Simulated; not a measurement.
# Collinear magnetic orders of EuAs

Aim: find out whether EuAs carries moments, and which collinear order costs least.

Calculated with an electronic-structure code; PBEsol with U = 6 eV on Eu f; plane-wave spin-polarised DFT, collinear, default PAW files, self-consistent single point.

## 1. Starting point

The structure is hexagonal, space group P-6m2 (No. 187). Conventional cell: a = 4.619 Å, b = 4.619 Å, c = 6.209 Å, α = 90.00°, β = 90.00°, γ = 120.00°. Eu has 6 As at 3.10 Å nearest. Nearest to Eu lie 6 As at 3.07 Å. Nearest to As lie 1 As at 3.06 Å and 6 Eu at 3.07 to 3.10 Å. Farther neighbours are not listed.

## 2. Run 1 (ferro ++)

A self-consistent run from these starting moments shows which magnetic state they lead to.

All moments start parallel, the simplest order.

The input, input.yaml:

```yaml
crystal:
  lattice:
    - [4.6189257799, 0.0, 0.0]
    - [-2.3094628899, 4.0001070636, 0.0]
    - [0.0, 0.0, 6.209006]
  atoms:
    - { symbol: Eu, position: [0.0, 0.0, 0.5], spin: 7.0 }
    - { symbol: Eu, position: [0.33333333, 0.66666667, 0.0], spin: 7.0 }
    - { symbol: As, position: [0.66666667, 0.33333333, 0.7537] }
    - { symbol: As, position: [0.66666667, 0.33333333, 0.2463] }
magnetization:
  spin_polarized: true
kpoints:
  mp_grid: { grid: [12, 12, 8] }
hamiltonian:
  xc: pbesol
  hubbard: { sites: [{ species: Eu, l: f, u_eff: 6.0 }] }
scf:
  occupations: { method: fermi_dirac, width: 0.1 }
  lower_state_search: "off"
checkpoint:
  write: ground.run
  compress: false
  write_wavefunctions: false
  write_every: 100000
output:
  write_density: true
  write_potential: true
  elf: true
  volumetric_format: npy
```

Run with:

```console
$ dft run input.yaml --threads 2 --pin off --max-ram 5120MiB --backend cpu --events-out ev --progress --plain --runs-dir out
```

Numbers of over 12 decimals in the logs are rounded to 6 here.

The program printed:

```text
Eu: projections on atomic orbitals take those of the free atom [Kr 4d10] 4f7 5s2 5p6 5d0 6s2, of charge +0.00 (hamiltonian.pseudopotentials.projection_atoms); the dataset's partial waves leave at most 1.0e-3 of an orbital's norm unspanned inside its sphere
As: projections on atomic orbitals take those of the free atom [Ar] 3d10 4s2 4p3, of charge +0.00 (hamiltonian.pseudopotentials.projection_atoms); the dataset's partial waves leave at most 1.7e-6 of an orbital's norm unspanned inside its sphere
Engine: dft, aarch64-unknown-linux-gnu
Pseudopotentials: kind: paw
Pseudopotential: Eu, paw, valence charge 17, recommended cutoff 420 eV (normal), Eu.paw
Pseudopotential: As, paw, valence charge 15, recommended cutoff 420 eV (normal), As.paw
Functional definition: PBEsol
  exchange = pbesol_x
  correlation = pbesol_c
Crystal: 4 atoms, lattice volume = 114.719 Å³
Basis set: ecut = 420 eV, 2247 PW (Γ)
Bands: 47, of which v1, the nominal top of the filled ones, is band 32 counted from 1 (31 counted from 0)
Symmetry: 12 space group operations
Space group: P-6m2 (ITA 187), of the structure as read, at distance tolerance 4.9e-5 Å
Magnetic group: BNS 187.209 (UNI 1439), of the structure as read, at distance tolerance 4.9e-5 Å
k-points: 95 of 1152 (time reversal used)
Non-local potential: Eu, projectors of the file, l = 0: 3, l = 1: 2, l = 2: 2, l = 3: 3
Non-local potential: As, projectors of the file, l = 0: 2, l = 1: 2, l = 2: 3, l = 3: 1
PAW form: soft (Blöchl's): semilocal exchange-correlation on the pseudo side does not see the compensation charge
PAW frozen core: Eu, regenerated for the run's functional, and the local potential with it (the file was generated under x = pbe(κ = 0.804, μ = 0.219515), c = pbe(β = 0.066725))
PAW frozen core: As, regenerated for the run's functional, and the local potential with it (the file was generated under x = pbe(κ = 0.804, μ = 0.219515), c = pbe(β = 0.066725))
PAW one-centre angular grid: Eu, 590 points (default); XC on 64 Gauss nodes
PAW one-centre angular grid: As, 590 points (default); XC on 64 Gauss nodes
Initial density: superposition of atomic densities (chi_scale 0.1, normalization cell)
Starting moments: Σ|m| = 14 μB on 2 of 4 sites
Initial wavefunctions: pseudopotential atomic-orbital guess
Functional: x = pbesol(κ = 0.804, μ = 0.123457), c = pbesol(β = 0.046)
SCF iter   1: F=—  HF=-26954.926237 eV  |F-HF|=—  |Δ(HF+E_count)|=         —  Δρ=2.69e-1 (↑2.69e-1 ↓2.04e-1)  dr2=5.22e0  dr2_m=5.88e1  M=14.240 μB ∫|m|=14.547 μB  β_m=1.00  ethr=3.10e-3  ⟨swp⟩=6.0  Hψ=33677  notcnv=0  defer=17
preconditioner: auto → Kerker (q_TF=auto, 2.475 Å⁻¹)  [metal: Δε(μ)=0.007 eV  Ē_g=12.610 eV  σ=0.100 eV  W_gap=0.02  n_scr=22 (ndim 8)  ℏωp=21.9 eV  f_vac=0.000  D(μ)=1.53/eV (n_scr^D=2)]
spin=Collinear: Kerker preconditioning applied to the charge; magnetization (m = ρ↑ − ρ↓) channel mixes plain (no charge-response kernel on spin).
SCF iter   2: F=—  HF=-26942.752162 eV  |F-HF|=—  |Δ(HF+E_count)|=    1.22e1  Δρ=4.75e-2 (↑4.75e-2 ↓1.96e-2)  dr2=1.64e0  dr2_m=1.03e0  M=13.992 μB ∫|m|=14.336 μB  β_m=1.00  ethr=3.10e-3  ⟨swp⟩=3.6  Hψ=23889  notcnv=0  defer=634
SCF iter   3: F=—  HF=-26947.019495 eV  |F-HF|=—  |Δ(HF+E_count)|=    4.27e0  Δρ=8.61e-3 (↑8.61e-3 ↓6.56e-3)  dr2=3.83e-1  dr2_m=8.70e-3  M=13.866 μB ∫|m|=14.233 μB  β_m=1.00  ethr=2.56e-3  ⟨swp⟩=4.7  Hψ=22191  notcnv=0  defer=715
SCF iter   4: F=—  HF=-26952.757793 eV  |F-HF|=—  |Δ(HF+E_count)|=    5.74e0  Δρ=5.18e-3 (↑5.18e-3 ↓3.82e-3)  dr2=4.45e-2  dr2_m=1.13e-2  M=13.863 μB ∫|m|=14.222 μB  β_m=0.30  ethr=5.99e-4  ⟨swp⟩=4.2  Hψ=19819  notcnv=0  defer=735
SCF iter   5: F=—  HF=-26955.946618 eV  |F-HF|=—  |Δ(HF+E_count)|=    3.19e0  Δρ=5.36e-3 (↑5.36e-3 ↓4.91e-3)  dr2=2.08e-2  dr2_m=1.99e-2  M=13.859 μB ∫|m|=14.211 μB  β_m=0.30  ethr=6.95e-5  ⟨swp⟩=3.2  Hψ=17904  notcnv=0  defer=765
Mixer restart at iter 5: flushing history
spin-set hold released at iteration 5 (site moments contracting): the magnetisation degrees of freedom join the quasi-Newton model from the next iteration; the mixer history was flushed
SCF iter   6: F=—  HF=-26957.354526 eV  |F-HF|=—  |Δ(HF+E_count)|=    1.41e0  Δρ=5.32e-3 (↑5.32e-3 ↓4.95e-3)  dr2=1.41e-2  dr2_m=2.30e-2  M=13.853 μB ∫|m|=14.202 μB  β_m=0.62  ethr=3.25e-5  ⟨swp⟩=3.0  Hψ=15041  notcnv=0  defer=768
SCF iter   7: F=—  HF=-26958.649959 eV  |F-HF|=—  |Δ(HF+E_count)|=    1.30e0  Δρ=2.18e-3 (↑2.18e-3 ↓1.54e-3)  dr2=2.87e-3  dr2_m=3.30e-3  M=13.846 μB ∫|m|=14.197 μB  β_m=0.80  ethr=2.20e-5  ⟨swp⟩=3.9  Hψ=20920  notcnv=0  defer=778
SCF iter   8: F=—  HF=-26958.654132 eV  |F-HF|=—  |Δ(HF+E_count)|=   4.17e-3  Δρ=5.99e-4 (↑5.99e-4 ↓4.16e-4)  dr2=9.89e-4  dr2_m=1.44e-4  M=13.848 μB ∫|m|=14.202 μB  β_m=0.87  ethr=4.48e-6  ⟨swp⟩=2.5  Hψ=16252  notcnv=0  defer=788
SCF iter   9: F=—  HF=-26958.654563 eV  |F-HF|=—  |Δ(HF+E_count)|=   4.31e-4  Δρ=8.40e-4 (↑8.40e-4 ↓1.81e-4)  dr2=9.96e-4  dr2_m=1.80e-4  M=13.849 μB ∫|m|=14.205 μB  β_m=0.66  ethr=1.55e-6  ⟨swp⟩=2.8  Hψ=16059  notcnv=0  defer=786
SCF iter  10: F=—  HF=-26958.654335 eV  |F-HF|=—  |Δ(HF+E_count)|=   2.28e-4  Δρ=1.63e-4 (↑1.63e-4 ↓1.38e-4)  dr2=2.06e-4  dr2_m=2.24e-6  M=13.849 μB ∫|m|=14.205 μB  β_m=0.83  ethr=1.55e-6  ⟨swp⟩=2.8  Hψ=11485  notcnv=0  defer=786
SCF iter  11: F=—  HF=-26958.654414 eV  |F-HF|=—  |Δ(HF+E_count)|=   7.87e-5  Δρ=4.14e-5 (↑3.65e-5 ↓4.14e-5)  dr2=1.55e-5  dr2_m=6.25e-8  M=13.848 μB ∫|m|=14.206 μB  β_m=0.70  ethr=3.21e-7  ⟨swp⟩=3.0  Hψ=14849  notcnv=0  defer=784
SCF iter  12: F=—  HF=-26958.654409 eV  |F-HF|=—  |Δ(HF+E_count)|=   4.63e-6  Δρ=3.94e-5 (↑3.94e-5 ↓2.83e-5)  dr2=2.85e-6  dr2_m=2.48e-7  M=13.848 μB ∫|m|=14.207 μB  β_m=0.85  ethr=2.43e-8  ⟨swp⟩=2.0  Hψ=14584  notcnv=0  defer=785
SCF iter  13: F=—  HF=-26958.654411 eV  |F-HF|=—  |Δ(HF+E_count)|=   1.84e-6  Δρ=3.97e-5 (↑3.97e-5 ↓9.09e-6)  dr2=9.88e-7  dr2_m=6.01e-7  M=13.848 μB ∫|m|=14.207 μB  β_m=0.76  ethr=4.46e-9  ⟨swp⟩=2.1  Hψ=14050  notcnv=0  defer=786
SCF iter  14: F=—  HF=-26958.654410 eV  |F-HF|=—  |Δ(HF+E_count)|=   3.46e-7  Δρ=7.82e-6 (↑7.82e-6 ↓5.42e-6)  dr2=2.19e-7  dr2_m=6.30e-9  M=13.848 μB ∫|m|=14.206 μB  β_m=0.65  ethr=1.54e-9  ⟨swp⟩=2.0  Hψ=13681  notcnv=0  defer=786
iter 15 met the thresholds in force, and the SCF goes on: an eigenvalue changes by 0.57 meV, over its tolerance of 0.50 meV (output.eigenvalues, Limitations)
SCF iter  15: F=-26958.654410 eV  HF=-26958.654410 eV  |F-HF|=2.35e-9  |Δ(HF+E_count)|=   5.25e-8  Δρ=2.73e-6 (↑2.73e-6 ↓1.89e-6)  dr2=1.67e-8  dr2_m=2.97e-9  M=13.848 μB ∫|m|=14.207 μB  β_m=0.83  ethr=1.56e-10  ⟨swp⟩=13.4  Hψ=41540  notcnv=0
SCF iter  16: F=-26958.654410 eV  HF=-26958.654410 eV  |F-HF|=4.66e-10  |Δ(HF+E_count)|=   8.22e-9  Δρ=5.21e-7 (↑5.21e-7 ↓5.17e-7)  dr2=2.35e-9  dr2_m=1.26e-11  M=13.848 μB ∫|m|=14.207 μB  ethr=2.61e-11  ⟨swp⟩=1.5  Hψ=24504  notcnv=0
SCF 1 converged in 16 iterations: F = -26958.654410 eV  dr2 = 2.35e-9
  greatest PAW one-centre occupation: 1.000 electrons in one spin orbital (limit 2), on the Eu atom at site 1 (counted from 0), in its partial waves of l = 0
SCF converged after 16 iterations
an eigenvalue changed by more than its tolerance at an iteration that met the thresholds in force, so the SCF went on 1 time: the last check found none over its tolerance
Magnetization: 13.8482 μB (38.9241 up, 25.0759 down)
Absolute magnetization: 14.2016 μB (∫|ρ↑−ρ↓|, with the PAW one-centre terms)
Spin contamination: 0.1330 ħ² per cell (⟨S²⟩ above its minimum at these occupations)
Per-site moments (μB) at R_I (Å): [(6.848001, 1.277607), (6.838230, 1.268072), (-0.083867, 1.261654), (-0.083867, 1.261654)]
Free energy (F): -26958.654410 eV
Harris-Foulkes:  -26958.654410 eV  (|F-HF|=4.66e-10)
Internal energy: -26958.609349 eV  (E = F + TS)
E sigma→0 (E₀):  -26958.631880 eV
Entropy (-TS):   -0.045061 eV (-11.265 meV/atom)
Fermi energy:    9.351352 eV
--- Per-component energies (eV) ---
  E_band       = -513.061747
  E_kinetic    = 911.286166
  E_local      = -7613.913669  (includes V_loc(G=0)·N_el)
  E_nonlocal   = -376.964691
  E_hartree    = 3581.645926
  E_xc         = -509.333019
  E_vxc        = -563.390587  (∫ρ·V_xc dr)
  E_hubbard    = 0.446489  (on-site DFT+U / exact-exchange correction)
  E_vhub       = -40.789043  (the Hubbard potential's part of the band-sum identity)
  E_paw        = -16165.456824  (= ΣΔE_a)
  E_vpaw       = 7.418885  (= ΣTr[D̂ρ^β])
  E_aug_tail   = 0.000017  (compensation charges beyond the density's cutoff)
  E_ewald      = -6789.426263
  E_core_change = 3.106520  (= ΣΔE_core)
  E_smearing   = -0.045061  (= −TS)
  E_closure    = 0.000000  (closes the sum)
  Σ components = -26958.654410   (vs F -26958.654410, Δ=0.00e0)
--- Band table (eV; the first three rows and the last of 190) ---
  k-point 0 ↑: bands = [... 28 lower, 8.1361, 8.1891, 8.1930, 8.2200, 8.2345, 8.2345, 8.3204, 8.3831, ... 11 higher]
  k-point 1 ↑: bands = [... 28 lower, 8.1409, 8.1840, 8.1894, 8.2197, 8.2477, 8.2477, 8.3362, 8.3872, ... 11 higher]
  k-point 2 ↑: bands = [... 28 lower, 8.1549, 8.1641, 8.1902, 8.2189, 8.2595, 8.2595, 8.3863, 8.4351, ... 11 higher]
  k-point 94 ↓: bands = [... 28 lower, 13.5522, 13.6438, 15.1978, 15.2157, 16.0495, 16.0779, 16.8734, 16.8817, ... 11 higher]
Occupation matrices written to <dir>
```

Run time: 2.4 min. Hardware: 2 threads of Arm Neoverse V1, shared host; peak memory 1 GiB; 4.5 min of CPU time.

Site moment by atom:

```
atom  site moment (μB)
 Eu1              6.85
 Eu2              6.84
 As3             -0.08
 As4             -0.08
```

The run ends ferromagnetic, with moments up to 6.85 μB.

Spin density in the ac plane at fractional y = 0.333, with atoms of As within 0.2 Å of it.

Ten even steps from '_' (-1.91 × 1e-2 e/Å³) to '@' (1.89 × 1e-2 e/Å³), each cell a mean:
```
##%%@@@@##**++++========++**
**##%%%%##**====--------==++
****####**++--::::----::--==
++******++==..__--**==__..--
++******++--..__==%%++____--
++**##**++==::..::==--..::==
**######**++==----------==++
##%%@@%%##**++==========++**
##@@@@@@%%**++++======++++**
##%%@@@@##**++++======++++**
**##%%%%##**++============++
****####**++--::::----::--==
++******++==::__--**==__..--
++******++--..__==%%**____--
++**##**++==::..::==--..::==
**######**++==----------==++
##%%@@%%##**++==========++**
##@@@@@@%%**++++======++++**
```
Columns run along a (4.6 Å), rows up along c (6.2 Å). Atoms in or near the plane, at fractional coordinates: As at (0.67, 0.75), As at (0.67, 0.25).

Valence density in the ac plane at fractional y = 0.333, with atoms of As within 0.2 Å of it. It is the smooth field of the valence electrons, not physical close to the nuclei.

Values in e/Å³, 18 rows by 14 columns, each cell a mean:
```
 0  0  0  0  0  0  0  0  0  0  0  0  0  0
 0  0  0  0  0  0  0  0  1  1  1  0  0  0
 0  0  0  0  0  0  0  1  2  5  3  1  0  0
 0  0  0  0  0  0  0  2 10 20 13  3  1  0
 0  0  0  0  0  0  0  2 12 26 16  3  1  0
 0  0  0  0  0  0  0  1  4  8  5  1  0  0
 0  0  0  0  0  0  0  0  1  1  1  0  0  0
 0  0  0  0  0  0  0  0  0  0  0  0  0  0
 0  0  0  0  0  0  0  0  0  0  0  0  0  0
 0  0  0  0  0  0  0  0  0  0  0  0  0  0
 0  0  0  0  0  0  0  0  0  1  0  0  0  0
 0  0  0  0  0  0  0  1  2  4  2  1  0  0
 0  0  0  0  0  0  0  2  8 18 11  2  1  0
 0  0  0  0  0  0  0  2 13 28 17  3  1  0
 0  0  0  0  0  0  0  1  5 10  6  1  0  0
 0  0  0  0  0  0  0  0  1  1  1  1  0  0
 0  0  0  0  0  0  0  0  0  0  0  0  0  0
 0  0  0  0  0  0  0  0  0  0  0  0  0  0
```
Columns run along a (4.6 Å), rows up along c (6.2 Å). Atoms in or near the plane, at fractional coordinates: As at (0.67, 0.75), As at (0.67, 0.25).

ELF in the ac plane at fractional y = 0.333, with atoms of As within 0.2 Å of it. It is the smooth field of the valence electrons, not physical close to the nuclei.

Ten even steps from '0' (0.06) to '9' (0.77), each cell a mean:
```
00000024555531
00000267666764
30002688645787
61015998322799
62015997322799
41003798535898
10001477766775
00000135666541
00100013444320
00000024555431
00000267666763
30002688656887
61015998423799
62015997322799
41003798534798
10001477666775
00000146666642
00100013454420
```
Columns run along a (4.6 Å), rows up along c (6.2 Å). Atoms in or near the plane, at fractional coordinates: As at (0.67, 0.75), As at (0.67, 0.25).

## 3. Order 2, typed as antiferro +−

Opposed moments come next; the k mesh has the same density, so that energies compare.

input.yaml, the sections that differ from step 2:

```yaml
crystal:
  lattice:
    - [4.6189257799, 0.0, 0.0]
    - [-2.3094628899, 4.0001070636, 0.0]
    - [0.0, 0.0, 6.209006]
  atoms:
    - { symbol: Eu, position: [0.0, 0.0, 0.5], spin: 7.0 }
    - { symbol: Eu, position: [0.33333333, 0.66666667, 0.0], spin: -7.0 }
    - { symbol: As, position: [0.66666667, 0.33333333, 0.7537] }
    - { symbol: As, position: [0.66666667, 0.33333333, 0.2463] }
# magnetization, kpoints, hamiltonian, scf, checkpoint: as in step 2
# output: removed
```

The program printed:

```text
[...]
Crystal: 4 atoms, lattice volume = 114.719 Å³
Basis set: ecut = 420 eV, 2247 PW (Γ)
Bands: 47, of which v1, the nominal top of the filled ones, is band 32 counted from 1 (31 counted from 0)
Symmetry: 12 space group operations
[...]
k-points: 95 of 1152 (time reversal used)
[...]
Starting moments: Σ|m| = 14 μB on 2 of 4 sites
Starting magnetic order: compensated ferrimagnet; no operation exchanges its spin sublattices
[...]
SCF iter   1: F=—  HF=-26955.177155 eV  |F-HF|=—  |Δ(HF+E_count)|=         —  Δρ=2.39e-1 (↑2.39e-1 ↓2.39e-1)  dr2=5.29e0  dr2_m=5.88e1  M=0.024 μB ∫|m|=14.660 μB  β_m=1.00  ethr=3.10e-3  ⟨swp⟩=5.4  Hψ=33698  notcnv=0  defer=219
[...]
SCF iter  17: F=-26958.650845 eV  HF=-26958.650845 eV  |F-HF|=2.84e-8  |Δ(HF+E_count)|=   6.04e-8  Δρ=2.57e-6 (↑2.46e-6 ↓2.57e-6)  dr2=3.11e-8  dr2_m=2.66e-9  M=0.013 μB ∫|m|=14.166 μB  ethr=5.48e-11  ⟨swp⟩=1.5  Hψ=23602  notcnv=0
SCF 1 converged in 17 iterations: F = -26958.650845 eV  dr2 = 3.11e-8
[...]
SCF converged after 17 iterations
[...]
Magnetization: 0.0133 μB (32.0067 up, 31.9933 down)
Absolute magnetization: 14.1672 μB (∫|ρ↑−ρ↓|, with the PAW one-centre terms)
[...]
Per-site moments (μB) at R_I (Å): [(6.868378, 1.277607), (-6.857810, 1.268072), (0.00128477, 1.261654), (0.00128477, 1.261654)]
Free energy (F): -26958.650845 eV
[...]
Internal energy: -26958.603949 eV  (E = F + TS)
E sigma→0 (E₀):  -26958.627397 eV
Entropy (-TS):   -0.046896 eV (-11.724 meV/atom)
Fermi energy:    9.361258 eV
[...]
Occupation matrices written to <dir>
```

Run time: 2.2 min. Hardware: 2 threads; peak memory 1.1 GiB.

Site moment by atom:

```
atom  site moment (μB)
 Eu1              6.87
 Eu2             -6.86
 As3              0.00
 As4              0.00
```

The run ends antiferromagnetic, with moments up to 6.87 μB, 0.891 meV an atom above the first run in free energy.

## 4. Run 3 (antiferro q=(0,1/2,0) +−−+)

Wavevectors q are in fractions of the reciprocal vectors of the first cell as typed.

The cell is doubled to 8 atoms to hold this order.

input.yaml, the sections that differ from step 3:

```yaml
crystal:
  lattice:
    - [4.6189257799, 0.0, 0.0]
    - [-4.6189257798, 8.0002141272, 0.0]
    - [0.0, 0.0, 6.209006]
  atoms:
    - { symbol: Eu, position: [0.0, 0.0, 0.5], spin: 7.0 }
    - { symbol: Eu, position: [0.0, 0.5, 0.5], spin: -7.0 }
    - { symbol: Eu, position: [0.33333333, 0.333333335, 0.0], spin: -7.0 }
    - { symbol: Eu, position: [0.33333333, 0.833333335, 0.0], spin: 7.0 }
    - { symbol: As, position: [0.66666667, 0.166666665, 0.7537] }
    - { symbol: As, position: [0.66666667, 0.666666665, 0.7537] }
    - { symbol: As, position: [0.66666667, 0.166666665, 0.2463] }
    - { symbol: As, position: [0.66666667, 0.666666665, 0.2463] }
kpoints:
  mp_grid: { grid: [12, 6, 8] }
# magnetization, hamiltonian, scf, checkpoint: as in step 3
```

The program printed:

```text
[...]
Crystal: 8 atoms, lattice volume = 229.438 Å³
Basis set: ecut = 420 eV, 4509 PW (Γ)
Bands: 94, of which v1, the nominal top of the filled ones, is band 64 counted from 1 (63 counted from 0)
Symmetry: 4 space group operations
[...]
k-points: 125 of 576 (time reversal used)
[...]
Starting moments: Σ|m| = 28 μB on 4 of 8 sites
[...]
Per-site moments (μB) at R_I (Å): [(6.876631, 1.277607), (-6.876631, 1.277607), (-6.866256, 1.268072), (6.866256, 1.268072), (0.00045528, 1.261654), (-0.00045528, 1.261654), (0.00045528, 1.261654), (-0.00045528, 1.261654)]
Free energy (F): -53917.334559 eV
[...]
Internal energy: -53917.243908 eV  (E = F + TS)
E sigma→0 (E₀):  -53917.289234 eV
Entropy (-TS):   -0.090651 eV (-11.331 meV/atom)
Fermi energy:    9.378820 eV
[...]
Occupation matrices written to <dir>
[key lines of the parts left out:]
SCF converged after 16 iterations
Magnetization: 0.0000 μB (64.0000 up, 64.0000 down)
```

Elapsed: 5.5 min, on 2 threads; peak memory 3.6 GiB.

Site moment by atom:

```
atom  site moment (μB)
 Eu1              6.88
 Eu2             -6.88
 Eu3             -6.87
 Eu4              6.87
 As5              0.00
 As6              0.00
 As7              0.00
 As8              0.00
```

The run ends antiferromagnetic, with moments up to 6.88 μB, 3.22 meV an atom below the first run in free energy.

(Continued in part 2 of 2.)

[Logs and program files are shortened in this print: banners, set-up blocks, solver, clock and traceback lines can be left out without a mark of their own.]

[Logs are printed without paths, hosts, clocks, repeated set-up lines and the standing remarks that a program may print on its own settings, such as how far it seeks lower states.]

[Hosts, paths, dates, database ids (printed as entryN), source tags and the programs' standing remarks are cut or masked in the printed files.]

[Where a cell is said to come from a database of computed structures, the database is the Materials Project.]
